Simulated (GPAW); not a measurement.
# Quasiparticle gap of LiHF2 (C2/m) in GPAW

Wanted: ground state, empty states, screening and self-energy for LiHF2 (C2/m).

Method: LDA and many-body steps on it, plane waves, in GPAW 26.7.0.

This is a report of a sequence of runs, with most program output left out.

## (1) The starting structure

It takes space group C2/m (No. 12, monoclinic). Conventional cell: a = 5.095 Å, b = 3.070 Å, c = 4.903 Å, α = 90.00°, β = 121.02°, γ = 90.00°. Nearest to Li lie 6 F at 2.00 to 2.04 Å. Nearest to H lie 2 F at 1.14 Å. Nearest to F lie 1 H at 1.14 Å and 3 Li at 2.00 to 2.04 Å. Farther neighbours and most contacts between anions are not listed.

Coordinates:

```
Li H F
1.0
     2.54750   -1.53490    0.00000
     2.54750    1.53490    0.00000
    -2.52694    0.00000    4.20152
Li H F
1 1 2
Direct
  0.00000 0.00000 0.00000
  0.00000 0.00000 0.50000
  0.20980 0.20980 0.75070
  0.79020 0.79020 0.24930
```

The cell and positions are those that the Materials Project relaxed with its own functionals (PBE, PBE+U or r2SCAN), kept fixed.

## (2) Ground state

This step: GPAW 26.7.0; DFT, LDA, plane waves, PAW.

The ground-state density comes first.

run.py

```python
import json
import numpy as np
from gpaw.mpi import world
from ase import Atoms
from gpaw import GPAW, PW, FermiDirac

atoms = Atoms(['Li', 'H', 'F', 'F'],
    cell=[[2.5474960000, -1.5348990000, 0.0000000000],
      [2.5474960000, 1.5348990000, 0.0000000000],
      [-2.5269440000, 0.0000000000, 4.2015200000]],
    scaled_positions=[[0.0000000000, 0.0000000000, 0.0000000000],
      [0.0000000000, 0.0000000000, 0.5000000000],
      [0.2098030000, 0.2098030000, 0.7507020000],
      [0.7901970000, 0.7901970000, 0.2492980000]],
    pbc=(True, True, True))
calc = GPAW(mode=PW(600),
    xc='LDA',
    kpts={'size': (10, 10, 6), 'gamma': True},
    occupations=FermiDirac(0.001),
    nbands=-8,
    convergence={'density': 1e-6, 'bands': -3},
    maxiter=100,
    txt='gs.txt')
atoms.calc = calc
res = {'energy': atoms.get_potential_energy()}
kpts = calc.get_ibz_k_points()
res['kpts'] = kpts
res['eigenvalues'] = [calc.get_eigenvalues(kpt=k) for k in range(len(kpts))]
res['n_electrons'] = calc.get_number_of_electrons()
calc.write('gs.gpw')

if world.rank == 0:
    with open('result.json', 'w') as f:
        json.dump(res, f, default=lambda x: x.tolist())
```

Run with:

```
> mpirun -n 4 gpaw python run.py
```

The job ended after 19 s (4 MPI ranks of Arm Neoverse V1, shared host; peak memory 0.64 GiB).

Numbers from this step:

```yaml
total_energy: -19.54 eV
gap: 8.152 eV
k_of_the_valence_top: 0.2, 0.2, 0.3333
k_of_the_conduction_bottom: 0, 0, 0
least_direct_gap: 8.260 eV
```

The gap is indirect, with the least direct gap 0.11 eV higher.

## (3) Bands along the symmetry lines

Levels along a band path, at the cheap level, show where the edges lie and whether the meshes to come will hold them.

run.py

```python
import json
import numpy as np
from gpaw.mpi import world
from gpaw import GPAW

path = [[0.000000, 0.000000, 0.000000],
    [-0.046698, 0.046698, 0.000000],
    [-0.093396, 0.093396, 0.000000],
    [-0.140094, 0.140094, 0.000000],
    [-0.186792, 0.186792, 0.000000],
    [-0.233490, 0.233490, 0.000000],
    [-0.280188, 0.280188, 0.000000],
    [-0.326886, 0.326886, 0.000000],
    [-0.373584, 0.373584, -0.000000],
    [-0.626416, -0.373584, 0.000000],
    [-0.610614, -0.389386, 0.000000],
    [-0.594812, -0.405188, 0.000000],
    [-0.579010, -0.420990, 0.000000],
    [-0.563208, -0.436792, 0.000000],
    [-0.547406, -0.452594, 0.000000],
    [-0.531604, -0.468396, 0.000000],
    [-0.515802, -0.484198, 0.000000],
    [-0.500000, -0.500000, 0.000000],
    [-0.437500, -0.437500, 0.000000],
    [-0.375000, -0.375000, 0.000000],
    [-0.312500, -0.312500, 0.000000],
    [-0.250000, -0.250000, 0.000000],
    [-0.187500, -0.187500, 0.000000],
    [-0.125000, -0.125000, 0.000000],
    [-0.062500, -0.062500, 0.000000],
    [0.000000, 0.000000, 0.000000],
    [-0.062500, -0.062500, 0.062500],
    [-0.125000, -0.125000, 0.125000],
    [-0.187500, -0.187500, 0.187500],
    [-0.250000, -0.250000, 0.250000],
    [-0.312500, -0.312500, 0.312500],
    [-0.375000, -0.375000, 0.375000],
    [-0.437500, -0.437500, 0.437500],
    [-0.500000, -0.500000, 0.500000],
    [-0.524076, -0.475924, 0.500000],
    [-0.548152, -0.451848, 0.500000],
    [-0.572228, -0.427772, 0.500000],
    [-0.596304, -0.403696, 0.500000],
    [-0.620379, -0.379621, 0.500000],
    [-0.644455, -0.355545, 0.500000],
    [-0.668531, -0.331469, 0.500000],
    [-0.692607, -0.307393, 0.500000],
    [-0.307393, 0.307393, 0.500000],
    [-0.268969, 0.268969, 0.500000],
    [-0.230545, 0.230545, 0.500000],
    [-0.192121, 0.192121, 0.500000],
    [-0.153696, 0.153696, 0.500000],
    [-0.115272, 0.115272, 0.500000],
    [-0.076848, 0.076848, 0.500000],
    [-0.038424, 0.038424, 0.500000],
    [0.000000, 0.000000, 0.500000],
    [0.000000, 0.000000, 0.437500],
    [0.000000, 0.000000, 0.375000],
    [0.000000, 0.000000, 0.312500],
    [0.000000, 0.000000, 0.250000],
    [0.000000, 0.000000, 0.187500],
    [0.000000, 0.000000, 0.125000],
    [0.000000, 0.000000, 0.062500],
    [0.000000, 0.000000, 0.000000],
    [-0.500000, 0.000000, 0.500000],
    [-0.437500, 0.000000, 0.437500],
    [-0.375000, 0.000000, 0.375000],
    [-0.312500, 0.000000, 0.312500],
    [-0.250000, 0.000000, 0.250000],
    [-0.187500, 0.000000, 0.187500],
    [-0.125000, 0.000000, 0.125000],
    [-0.062500, 0.000000, 0.062500],
    [0.000000, 0.000000, 0.000000],
    [-0.062500, 0.000000, 0.000000],
    [-0.125000, 0.000000, 0.000000],
    [-0.187500, 0.000000, 0.000000],
    [-0.250000, 0.000000, 0.000000],
    [-0.312500, 0.000000, 0.000000],
    [-0.375000, 0.000000, 0.000000],
    [-0.437500, 0.000000, 0.000000],
    [-0.500000, 0.000000, -0.000000]]
calc = GPAW('gs.gpw').fixed_density(kpts=path,
    symmetry='off',
    nbands=18,
    convergence={'bands': 14},
    txt='bands.txt')
res = {}
kpts = calc.get_ibz_k_points()
res['kpts'] = kpts
res['eigenvalues'] = [calc.get_eigenvalues(kpt=k) for k in range(len(kpts))]
res['n_electrons'] = calc.get_number_of_electrons()

if world.rank == 0:
    with open('result.json', 'w') as f:
        json.dump(res, f, default=lambda x: x.tolist())
```

Run with:

```
> mpirun -n 4 gpaw python run.py
```

Elapsed: 8.4 s, on 4 MPI ranks; peak memory 0.63 GiB; 33 s of CPU time.

This step gave:

```yaml
gap: 8.168 eV
k_of_the_valence_top: 0, 0, 0.5
k_of_the_conduction_bottom: 0, 0, 0
least_direct_gap: 8.260 eV
```

The gap is 8.168 eV, +0.017 eV from the run before at this level.

The electronic bands at the labelled points (eV, zero at the top of the highest filled band; v1 is the highest filled band, c1 the lowest empty one):

```csv
point,v4,v3,v2,v1,c1,c2,c3,c4
Γ,-0.32,-0.24,-0.20,-0.09,8.17,12.40,17.40,18.62
halfway,-1.17,-0.79,-0.47,-0.17,10.47,14.66,16.03,17.11
C,-1.63,-0.87,-0.61,-0.30,13.80,13.93,14.53,15.10
jump to C2,-1.63,-0.87,-0.61,-0.30,13.80,13.93,14.53,15.10
halfway,-1.39,-0.73,-0.63,-0.17,12.98,13.98,14.96,15.08
Y2,-1.27,-0.70,-0.64,-0.06,12.66,13.84,14.93,15.52
halfway,-1.51,-0.78,-0.18,-0.17,10.10,13.76,16.71,17.36
Γ,-0.32,-0.24,-0.20,-0.09,8.17,12.40,17.40,18.62
halfway,-0.89,-0.53,-0.44,-0.36,9.81,14.18,16.37,18.03
M2,-1.59,-0.73,-0.70,-0.66,11.89,14.43,16.02,17.22
halfway,-1.60,-1.25,-0.88,-0.42,12.64,14.57,15.63,16.51
D,-1.75,-1.67,-0.73,-0.35,13.95,14.23,14.43,15.85
jump to D2,-1.75,-1.67,-0.73,-0.35,13.95,14.23,14.43,15.85
halfway,-1.56,-0.94,-0.23,-0.15,10.99,13.04,16.69,17.00
A,-0.53,-0.41,-0.12,0.00,9.29,12.06,16.95,18.81
halfway,-0.46,-0.37,-0.15,-0.07,8.74,12.18,17.34,18.70
Γ,-0.32,-0.24,-0.20,-0.09,8.17,12.40,17.40,18.62
jump to L2,-1.01,-0.63,-0.38,-0.29,11.34,13.89,15.66,17.03
halfway,-0.68,-0.57,-0.28,-0.17,9.71,13.94,16.18,17.77
Γ,-0.32,-0.24,-0.20,-0.09,8.17,12.40,17.40,18.62
halfway,-0.95,-0.73,-0.55,-0.11,9.97,13.73,16.64,17.85
V2,-1.50,-1.14,-0.94,-0.14,13.15,14.12,14.51,16.82
```

## (4) Empty states on the mesh, 4×4×2 mesh, 49 bands

The sums over transitions need many empty states on a uniform mesh; this step solves for them.

run.py

```python
import json
import numpy as np
from gpaw.mpi import world
from gpaw import GPAW

calc = GPAW('gs.gpw').fixed_density(kpts={'size': (4, 4, 2), 'gamma': True},
    nbands=57,
    convergence={'bands': 49},
    txt='nscf.txt')
calc.write('full.gpw', mode='all')
res = {}
kpts = calc.get_ibz_k_points()
res['kpts'] = kpts
res['eigenvalues'] = [calc.get_eigenvalues(kpt=k) for k in range(len(kpts))]
res['n_electrons'] = calc.get_number_of_electrons()

if world.rank == 0:
    with open('result.json', 'w') as f:
        json.dump(res, f, default=lambda x: x.tolist())
```

Run with:

```
> mpirun -n 4 gpaw python run.py
```

The job ended after 9.1 s (4 MPI ranks; peak memory 0.61 GiB).

This step gave:

```
gap                                                           : 8.168 eV
k of the valence top                                          : 0, 0, 0.5
k of the conduction bottom                                    : 0, 0, 0
least direct gap                                              : 8.260 eV
k points computed                                             : 14
lowest point of the top converged band, above the valence top : 63.9664 eV
```

On this mesh the gap is 8.168 eV.

## (5) Screening and self-energy, 4×4×2 mesh, 39 bands, screening to 65 eV

G0W0 replaces the xc potential by the self-energy, built once from these orbitals. Only a window of levels is corrected, while the sums run over the empty bands that the input names.

This step: G0W0 on LDA, plane waves, PAW.

run.py

```python
import json
import numpy as np
from gpaw.mpi import world
from gpaw.response.g0w0 import G0W0

gw = G0W0('full.gpw',
    filename='gw',
    kpts=[0, 1],
    bands=(6, 10),
    ecut=65,
    nbands=39,
    integrate_gamma='WS',
    ppa=True)
gw.calculate()
res = {mode: {k: v for k, v in r.items() if k != 'sigma_eskwn'}
       for mode, r in gw.all_results.items()}

if world.rank == 0:
    with open('result.json', 'w') as f:
        json.dump(res, f, default=lambda x: x.tolist())
```

Run with:

```
> mpirun -n 4 gpaw python run.py
```

It took 9.8 s on 4 MPI ranks; peak memory 0.81 GiB; 39 s of CPU time.

Numbers from this step:

- G0W0 gap on the points computed: 12.57 eV
- least direct G0W0 gap on the computed points: 12.57 eV
- Z at the valence top: 0.8394
- Z at the conduction bottom: 0.8991
- starting gap on the mesh: 8.168 eV
- k of the valence top: 0, 0, 0
- k of the conduction bottom: 0, 0, 0

The gap on the mesh goes from 8.17 eV to 12.57 eV, a correction of +4.41 eV.

Limits: finite bands, cutoff and mesh; coarse k mesh. v1 is the top filled band, c1 the lowest empty one. Levels before and after the correction, in eV, zero at the valence-band top of each column:

```csv
,conduction bottom,valence top
Kohn-Sham,8.17,0.00
G0W0,12.57,0.00
```

```csv
,level,energy (eV)
Kohn-Sham,Γ v2,-0.202
Kohn-Sham,Γ v1,-0.091
Kohn-Sham,Γ c1,8.168
Kohn-Sham,Γ c2,12.402
G0W0,Γ v2,-0.509
G0W0,Γ v1,0.000
G0W0,Γ c1,12.574
G0W0,Γ c2,17.173
```

## (6) Where the time went

Times are wall times on 4 MPI ranks of Arm Neoverse V1, shared host, good to a factor of about two.

```csv
step,time,share,memory (GiB)
ground state,19 s,41 %,0.64
bands along the symmetry lines,8.4 s,18 %,0.63
empty states on the mesh,9.1 s,20 %,0.61
screening and self-energy,9.8 s,21 %,0.81
```

## (7) Outcome

```yaml
lda_gap: 8.15 eV, indirect
g0w0_gap_on_the_mesh: 12.57 eV
gw_settings: 4×4×2 mesh, 39 bands, screening to 65 eV, Godby-Needs plasmon pole
known_limits: not at the basis limit; coarse k mesh
```

**Reading.** G0W0 moves the gap on the mesh from 8.17 eV to 12.57 eV (+4.41 eV), with Z of 0.84 and 0.90 at the edges. Only 2 of the mesh's irreducible points were corrected, so a valley elsewhere could overtake. The dearest step here is «ground state». Bands and cutoff are finite, so the gap is not at the basis limit. The miss can reach some tenths of an eV and take either sign; the mesh is an error of its own. These stock PAW sets were not made for GW. In the G0W0 run levels were corrected at 2 k points alone, so a gap called «on the mesh» is the least over those, and an edge elsewhere would be missed. The 4×4×2 mesh is coarse for this cell, which bears on the long-range parts of exchange and screening.

[Paths, hosts, dates, memory and timing lines, banners, echoed tables and standing remarks are left out of the program output.]

[Logs are printed without paths, hosts, clocks, repeated set-up lines and the standing remarks that a program may print on its own settings, such as how far it seeks lower states.]

[Runs of the session that timed out or met a known fault of the program may be left out.]

[Hosts, paths, dates, database ids (printed as entryN), source tags and the programs' standing remarks are cut or masked in the printed files.]
